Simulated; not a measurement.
## Optical spectrum of Bi2Se3 (Paraguanajuatite), level by level

How far do the settings move the optical read-outs of Bi2Se3 (Paraguanajuatite)?

Calculated with an electronic-structure code; DFT, PBE, plane-wave PAW, default files, scalar-relativistic, independent-particle optical response without local fields.

### Step 1. The structure

It takes space group R-3m (No. 166, trigonal). Conventional cell: a = 4.143 Å, b = 4.143 Å, c = 28.636 Å, α = 90.00°, β = 90.00°, γ = 120.00°. Nearest to Bi lie 6 Se at 2.85 to 3.07 Å. Nearest to Se lie 3 Bi at 2.85 Å. Se has 6 Bi at 3.07 Å nearest. Farther neighbours and most contacts between anions are not listed.

### Step 2. Spectrum

The spectrum is a sum over vertical transitions between filled and empty bands at the fixed density, so many empty bands are needed.

File input.yaml:

```yaml
crystal:
  lattice:
    - [2.0715, 1.1959810826, 9.5453333333]
    - [-2.0715, 1.1959810826, 9.5453333333]
    - [0.0, -2.3919621653, 9.5453333333]
  atoms:
    - { symbol: Bi, position: [0.5992, 0.5992, 0.5992] }
    - { symbol: Bi, position: [0.4008, 0.4008, 0.4008] }
    - { symbol: Se, position: [0.7883, 0.7883, 0.7883] }
    - { symbol: Se, position: [0.2117, 0.2117, 0.2117] }
    - { symbol: Se, position: [0.0, 0.0, 0.0] }
kpoints:
  mp_grid: { grid: [6, 6, 6] }
scf:
  occupations: { method: gaussian, width: 0.02 }
hamiltonian:
  xc: pbe
  pseudopotentials: { kind: paw }
output:
  optics:
    e_range: [0, 22]
    de: 0.05
    sigma: 0.1
    nscf_kmesh: { grid: [10, 10, 10] }
    bands: { spectra_wanted_up_to: 22 }
```

On the command line:

```
dft run input.yaml --threads 4 --pin off --max-ram 8192MiB --backend cpu --events-out ev --progress --plain --runs-dir out
```

Numbers of over 12 decimals in the logs are rounded to 6 here.

Output:

```text
[...]
Crystal: 5 atoms, lattice volume = 141.890 Å³
Basis set: ecut = 420 eV, 2743 PW (Γ), FFT grids on a1−a3, a2−a3, a3
Bands: 47, of which v1, the nominal top of the filled ones, is band 39 counted from 1 (38 counted from 0)
[...]
Space group: R-3m (ITA 166), of the structure as read, at distance tolerance 5.2e-5 Å
k-points: 32 of 216
[...]
preconditioner: auto → Resta (q_TF=auto, 2.469 Å⁻¹)  ε∞=4.1  [insulator: Δε(μ)=0.207 eV  Ē_g=9.371 eV  σ=0.020 eV  W_gap=1.00  n_scr=36 (ndim 8)  ℏωp=16.5 eV  f_vac=0.033  D(μ)=0.00/eV (n_scr^D=0)  ε∞_Penn≈4.1]
[...]
SCF 1 converged in 11 iterations: F = -41202.214693 eV  dr2 = 1.94e-12
[...]
SCF converged after 11 iterations
Free energy (F): -41202.214693 eV
[...]
Fermi energy:    9.187604 eV
[...]
(head of the table of spectra)
# eps_inf(xx yy zz) = 24.257561 24.257561 22.567599
# eps_inf_bands = all
# eps_inf_summed_bands(xx yy zz) = 24.212943 24.212943 22.523007
# eps_inf_completed(xx yy zz) = 24.257561 24.257561 22.567599
# k_sum = mesh_cells
# eps2_relative_error = 0.0066
# eps_inf_relative_error = 0.0038
# f_sum_n_eff(xx yy zz) = 48.776033 48.776033 48.753431 of n_electrons = 78.000000
# f_sum_n_eff_momentum_only(xx yy zz) = 32.612043 32.612043 32.670872
# n_bands = 115
# n_bands_set_by = photon_energy
# valid_up_to_ev = 31.474566
# evaluated_top_ev = 80.650000
# all_electron_strengths = true
# band_completion = completed
# lanczos_steps = 6
# wanted_up_to_ev = 22.000000
# change_inside_cells = 0.0005 (estimated)
```

The job ended after 4 min (4 threads of Arm Neoverse V2, shared host; peak memory 4.3 GiB; 14 min of CPU time).

Read-outs, printed or worked out from the files:

- electronic dielectric constant ε∞, mean over x, y and z (by symmetry where fewer were run): 23.69
- absorption onset, first axis (α over 10⁴ cm⁻¹, or the direct gap if that lies higher): 0.6749 eV
- main peak of Im epsilon, first axis: 2.225 eV
- centre of weight of the strongest loss peak in the window: 17.55 eV
- photocurrent from vertical transitions in a film 500 nm thick on a perfect mirror (two passes), AM1.5G, no front reflection, all carriers collected: 61.35 mA/cm²
- least direct gap on the mesh: 0.2205 eV
- bands summed: 115
- spectra valid up to: 31.47 eV
- program's estimate of the k-sum error in Im epsilon: 0.66 %
- electrons in the f-sum: 48.78

The Im ε by photon energy; read off at these points:

```csv
photon energy (eV),E ∥ x or y,E ∥ z
0.00,0,0
0.50,0.687,1.03
1.00,3.83,2.29
1.50,10.9,12.4
2.00,43.4,18.9
2.20,53.6,29.4
2.50,45.4,51.3
3.00,24.4,34.2
3.50,13.4,19.4
4.00,7.41,8.55
4.50,4.87,4.54
5.00,3.35,2.77
5.50,2.96,1.19
6.00,3.09,1.16
6.50,2.91,1.21
7.00,2.50,1.59
7.50,7.28,4.55
8.00,4.23,4.52
8.50,3.13,5.53
9.00,2.93,3.60
9.50,2.33,2.58
10.00,1.92,2.34
10.50,1.53,1.71
11.00,1.43,1.60
11.50,1.49,1.58
12.00,1.44,1.37
12.50,1.22,1.14
13.00,0.914,1.03
13.50,0.822,0.888
14.00,0.721,0.731
14.50,0.733,0.736
15.00,0.635,0.749
15.50,0.568,0.611
16.00,0.497,0.507
16.50,0.525,0.423
17.00,0.472,0.336
17.50,0.283,0.261
18.00,0.266,0.241
18.50,0.256,0.234
19.00,0.236,0.237
19.50,0.213,0.230
20.00,0.203,0.199
20.50,0.174,0.174
21.00,0.152,0.166
21.50,0.131,0.136
22.00,0.129,0.122
```

The Im ε (E ∥ x or y) has its highest peak at 2.2 eV. 

### Step 3. Sum at the mesh points, 9×9×9

How good is the plain sum over mesh points?

Changes to input.yaml since step 2:

```diff
@@ -23,3 +23,4 @@
     sigma: 0.1
-    nscf_kmesh: { grid: [10, 10, 10] }
+    nscf_kmesh: { grid: [9, 9, 9] }
+    kdotp_interpolation: "off"
     bands: { spectra_wanted_up_to: 22 }
```

Output:

```text
[...]
Crystal: 5 atoms, lattice volume = 141.890 Å³
Basis set: ecut = 420 eV, 2743 PW (Γ), FFT grids on a1−a3, a2−a3, a3
Bands: 47, of which v1, the nominal top of the filled ones, is band 39 counted from 1 (38 counted from 0)
[...]
k-points: 32 of 216
[...]
SCF 1 converged in 11 iterations: F = -41202.214693 eV  dr2 = 1.94e-12
[...]
SCF converged after 11 iterations
Free energy (F): -41202.214693 eV
[...]
Fermi energy:    9.187604 eV
[...]
(head of the table of spectra)
# eps_inf(xx yy zz) = 23.173931 23.173931 26.572720
# eps_inf_bands = all
# eps_inf_summed_bands(xx yy zz) = 23.129288 23.129288 26.528148
# eps_inf_completed(xx yy zz) = 23.173931 23.173931 26.572720
# k_sum = mesh_points (output.optics.kdotp_interpolation: off)
# eps_inf_relative_error = 0.0413
# f_sum_n_eff(xx yy zz) = 48.601597 48.601597 48.678172 of n_electrons = 78.000000
# f_sum_n_eff_momentum_only(xx yy zz) = 32.541028 32.541028 32.676330
# n_bands = 115
# n_bands_set_by = photon_energy
# valid_up_to_ev = 31.587180
# evaluated_top_ev = 80.600000
# all_electron_strengths = true
# band_completion = completed
# lanczos_steps = 6
# wanted_up_to_ev = 22.000000
```

It took 39 s on 4 threads; peak memory 1.7 GiB.

This step gave:

| Property | Result |
| --- | --- |
| electronic dielectric constant ε∞, mean over x, y and z (by symmetry where fewer were run) | 24.31 |
| centre of weight of the strongest loss peak in the window | 17.62 eV |
| spectra valid up to | 31.59 eV |
| electrons in the f-sum | 48.60 |

The sum runs over mesh points 0.20 Å⁻¹ apart with no interpolation, so peaks are partly noise of the mesh and static values carry its error.

The Im ε, E ∥ x or y has structure finer than the step of the table below, so its rows give means over 1 eV, whole bins alone (the curve runs from 0 to 22 eV). Peaks (eV: height): base run 2.2: 53.6; sum at the mesh points, 9×9×9 2.0: 73.2.

The runs together, line E ∥ x or y. Im ε, E ∥ x or y against photon energy; means over each step:

```csv
photon energy (eV),base run,"sum at the mesh points, 9×9×9"
1,3.79,2.57
2,37.9,39.4
3,25.6,24.1
4,7.86,7.94
5,3.61,3.59
6,2.89,2.97
7,3.38,3.29
8,4.73,4.83
9,2.80,2.70
10,1.92,1.97
11,1.47,1.43
12,1.40,1.40
13,0.965,0.981
14,0.752,0.754
15,0.650,0.638
16,0.503,0.517
17,0.447,0.443
18,0.269,0.264
19,0.238,0.251
20,0.199,0.186
21,0.153,0.159
```

ε∞ goes from 23.7 to 24.3, the least direct gap stays at 0.221 eV and the centre of weight of the strongest loss peak stays at 17.6 eV, in 16 % of the base run's time.

### Step 4. Norm-conserving files

The geometry of step 2 again, with the potentials and the cutoff changed.

Another family of potentials for the same physics.

This step: DFT, PBE, plane waves, norm-conserving files, scalar-relativistic, independent-particle optical response without local fields.

Changes to input.yaml since step 3:

```diff
@@ -17,3 +17,3 @@
   xc: pbe
-  pseudopotentials: { kind: paw }
+  pseudopotentials: { kind: nc }
 output:
@@ -23,4 +23,3 @@
     sigma: 0.1
-    nscf_kmesh: { grid: [9, 9, 9] }
-    kdotp_interpolation: "off"
+    nscf_kmesh: { grid: [10, 10, 10] }
     bands: { spectra_wanted_up_to: 22 }
```

The cutoff isn't typed and follows the default for these files.

Output:

```text
[...]
Crystal: 5 atoms, lattice volume = 141.890 Å³
Basis set: ecut = 1170.089609 eV, 12917 PW (Γ), FFT grids on a1−a3, a2−a3, a3
Bands: 47, of which v1, the nominal top of the filled ones, is band 39 counted from 1 (38 counted from 0)
[...]
k-points: 32 of 216
[...]
SCF 1 converged in 9 iterations: F = -15018.325986 eV  dr2 = 2.72e-8
[...]
SCF converged after 9 iterations
Free energy (F): -15018.325986 eV
[...]
Fermi energy:    9.542481 eV
[...]
(head of the table of spectra)
# eps_inf(xx yy zz) = 24.205982 24.205982 22.546534
# eps_inf_bands = all
# eps_inf_summed_bands(xx yy zz) = 24.142233 24.142233 22.482843
# eps_inf_completed(xx yy zz) = 24.205982 24.205982 22.546534
# k_sum = mesh_cells
# eps2_relative_error = 0.0070
# eps_inf_relative_error = 0.0037
# f_sum_n_eff(xx yy zz) = 51.686963 51.686963 51.692328 of n_electrons = 78.000000
# f_sum_n_eff_momentum_only(xx yy zz) = 45.553441 45.553441 45.528981
# n_bands = 115
# n_bands_set_by = photon_energy
# valid_up_to_ev = 31.497297
# evaluated_top_ev = 80.700000
# band_completion = completed
# lanczos_steps = 13
# wanted_up_to_ev = 22.000000
# change_inside_cells = 0.0005 (estimated)
```

Run time: 15 min. Hardware: 4 threads; peak memory 6 GiB.

This step gave:

* electronic dielectric constant ε∞, mean over x, y and z (by symmetry where fewer were run): 23.65
* absorption onset, first axis (α over 10⁴ cm⁻¹, or the direct gap if that lies higher): 0.6735 eV
* main peak of Im epsilon, first axis: 2.228 eV
* centre of weight of the strongest loss peak in the window: 17.36 eV
* photocurrent from vertical transitions in a film 500 nm thick on a perfect mirror (two passes), AM1.5G, no front reflection, all carriers collected: 61.39 mA/cm²
* least direct gap on the mesh: 0.2200 eV
* spectra valid up to: 31.50 eV
* program's estimate of the k-sum error in Im epsilon: 0.7 %
* electrons in the f-sum: 51.69

The runs together, line E ∥ x or y. Table of Im ε, E ∥ x or y by photon energy; read off at these points:

```csv
photon energy (eV),base run,norm-conserving files
0.00,0,0
0.50,0.687,0.692
1.00,3.83,3.82
1.50,10.9,10.8
2.00,43.4,43.2
2.20,53.6,53.5
2.25,53.6,53.6
2.50,45.4,45.3
3.00,24.4,24.4
3.50,13.4,13.4
4.00,7.41,7.38
4.50,4.87,4.85
5.00,3.35,3.33
5.50,2.96,2.94
6.00,3.09,3.06
6.50,2.91,2.87
7.00,2.50,2.47
7.50,7.28,7.24
8.00,4.23,4.18
8.50,3.13,3.09
9.00,2.93,2.89
9.50,2.33,2.30
10.00,1.92,1.88
10.50,1.53,1.49
11.00,1.43,1.40
11.50,1.49,1.45
12.00,1.44,1.40
12.50,1.22,1.19
13.00,0.914,0.894
13.50,0.822,0.798
14.00,0.721,0.701
14.50,0.733,0.714
15.00,0.635,0.619
15.50,0.568,0.556
16.00,0.497,0.483
16.50,0.525,0.511
17.00,0.472,0.461
17.50,0.283,0.267
18.00,0.266,0.250
18.50,0.256,0.241
19.00,0.236,0.222
19.50,0.213,0.199
20.00,0.203,0.190
20.50,0.174,0.163
21.00,0.152,0.141
21.50,0.131,0.122
22.00,0.129,0.120
```

ε∞ stays at 23.7, the least direct gap goes from 0.221 to 0.220 eV, the onset goes from 0.675 to 0.673 eV and the main peak hardly moves (2.225 to 2.228 eV), at 3.8 times the base run's time.

### Step 5. All-electron LAPW

An all-electron basis checks the pseudopotential approximation; it sums at mesh points, without interpolation.

This step: DFT, PBE, all-electron LAPW, scalar-relativistic, independent-particle optical response without local fields.

Changes to input.yaml since step 4:

```diff
@@ -17,3 +17,3 @@
   xc: pbe
-  pseudopotentials: { kind: nc }
+  pseudopotentials: { kind: all_electron, lapw: {} }
 output:
```

Output:

```text
[...]
Crystal: 5 atoms, lattice volume = 141.890 Å³
Basis set: ecut = 264.550061 eV, 1399 PW (Γ), FFT grids on a1−a3, a2−a3, a3, exchange–correlation at level 2
Bands: 88, of which v1, the nominal top of the filled ones, is band 73 counted from 1 (72 counted from 0)
[...]
k-points: 32 of 216
[...]
SCF 1 converged in 12 iterations: F = -1369790.830298 eV  dr2 = 9.79e-12
[...]
SCF converged after 12 iterations
Free energy (F): -1369790.830298 eV
[...]
Fermi energy:    11.299961 eV
[...]
(head of the table of spectra)
# eps_inf(xx yy zz) = 23.248159 23.248159 25.299639
# eps_inf_bands = summed_not_served
# eps_inf_summed_bands(xx yy zz) = 23.248159 23.248159 25.299639
# eps_inf_relative_error = 0.0182
# f_sum_n_eff(xx yy zz) = 53.434521 53.434521 53.434029 of n_electrons = 146.000000
# n_bands = 163
# n_bands_set_by = photon_energy
# valid_up_to_ev = 35.573452
# evaluated_top_ev = 245.250000
```

Run time: 4 min. Hardware: 4 threads; peak memory 2.2 GiB.

This step gave:

```
electronic dielectric constant ε∞, mean over x, y and z (by symmetry where fewer were run) : 23.93
centre of weight of the strongest loss peak in the window                                  : 17.75 eV
least direct gap on the mesh                                                               : 0.2213 eV
bands summed                                                                               : 163
spectra valid up to                                                                        : 35.57 eV
electrons in the f-sum                                                                     : 53.43
```

The sum runs over mesh points 0.18 Å⁻¹ apart with no interpolation, so peaks are partly noise of the mesh and static values carry its error.

The runs together, line E ∥ x or y. Im ε, E ∥ x or y against photon energy; read off at these points:

```csv
photon energy (eV),base run,all-electron LAPW
0.00,0,0
0.50,0.687,0
1.00,3.83,3.31
1.50,10.9,5.69
2.00,43.4,57.3
2.10,50.3,58.8
2.20,53.6,58.3
2.50,45.4,37.0
3.00,24.4,24.0
3.50,13.4,12.6
4.00,7.41,7.26
4.50,4.87,4.83
5.00,3.35,2.90
5.50,2.96,2.98
6.00,3.09,3.10
6.50,2.91,2.64
7.00,2.50,2.35
7.50,7.28,7.29
8.00,4.23,4.23
8.50,3.13,2.73
9.00,2.93,3.01
9.50,2.33,2.17
10.00,1.92,1.85
10.50,1.53,1.47
11.00,1.43,1.35
11.50,1.49,1.57
12.00,1.44,1.42
12.50,1.22,1.23
13.00,0.914,0.910
13.50,0.822,0.820
14.00,0.721,0.731
14.50,0.733,0.763
15.00,0.635,0.654
15.50,0.568,0.607
16.00,0.497,0.458
16.50,0.525,0.523
17.00,0.472,0.434
17.50,0.283,0.313
18.00,0.266,0.267
18.50,0.256,0.263
19.00,0.236,0.231
19.50,0.213,0.205
20.00,0.203,0.215
20.50,0.174,0.151
21.00,0.152,0.145
21.50,0.131,0.138
22.00,0.129,0.136
```

ε∞ goes from 23.7 to 23.9, the least direct gap stays at 0.221 eV and the centre of weight of the strongest loss peak goes from 17.6 to 17.8 eV, at about the same cost. This run lacks the estimate for the higher bands; the summed bands alone gave 23.6 in the other. Part of this change is the error of a sum at mesh points without interpolation, not the method.

### Step 6. The ladder

Times are for 4 threads of Arm Neoverse V2, shared host. The runs compared:

```csv
no.,run,"electronic dielectric constant ε∞, mean over x, y and z (by symmetry where fewer were run)",centre of weight of the strongest loss peak in the window (eV),least direct gap on the mesh (eV),time,memory (GiB)
1,spectrum,23.69,17.55,0.2205,4 min,4.3
2,"sum at the mesh points, 9×9×9 (k not converged)",24.31,17.62,0.2205,39 s,1.7
3,norm-conserving files,23.65,17.36,0.2200,15 min,6.0
4,all-electron LAPW (k not converged),23.93,17.75,0.2213,4 min,2.2
```

### Step 7. Results

```
electronic dielectric constant ε∞, mean over x, y and z (by symmetry where fewer were run) (independent particles)                                  : 23.7
absorption onset, first axis (α over 10⁴ cm⁻¹, or the direct gap if that lies higher)                                                               : 0.675 eV
main peak of Im epsilon, first axis                                                                                                                 : 2.22 eV
centre of weight of the strongest loss peak in the window, first axis                                                                               : 17.6 eV
photocurrent from vertical transitions in a film 500 nm thick on a perfect mirror (two passes), AM1.5G, no front reflection, all carriers collected : 61.4 mA/cm²
```

What this shows: ε∞ moves most in “sum at the mesh points, 9×9×9” (+3 %) and “all-electron LAPW” (+1 %, partly through the sum over k). It changes by under 1 % in “norm-conserving files”. The absorption coefficient passes 10⁴ cm⁻¹ only at 0.67 eV, 0.45 eV above the least direct gap: the lowest transitions are weak or forbidden for this polarisation, or few states take part. Across the runs of step 6 the electronic dielectric constant ε∞, mean over x, y and z (by symmetry where fewer were run) runs from 23.7 (norm-conserving files) to 24.3 (sum at the mesh points, 9×9×9 (k not converged)), while the wall time spans a factor of 24. Excitons and phonon-assisted transitions are missing, and so are local fields; PBE gaps are as a rule too small, which pulls the onset down and ε∞ up, while the missing spin-orbit coupling works the other way with such heavy atoms. In the base run ε includes the program's bounded estimate of what the bands above those summed add. Spin-orbit coupling is left out although heavy atoms are present.

[Logs are printed without paths, hosts, clocks, repeated set-up lines and the standing remarks that a program may print on its own settings, such as how far it seeks lower states.]

[Hosts, paths, dates, database ids (printed as entryN), source tags and the programs' standing remarks are cut or masked in the printed files.]
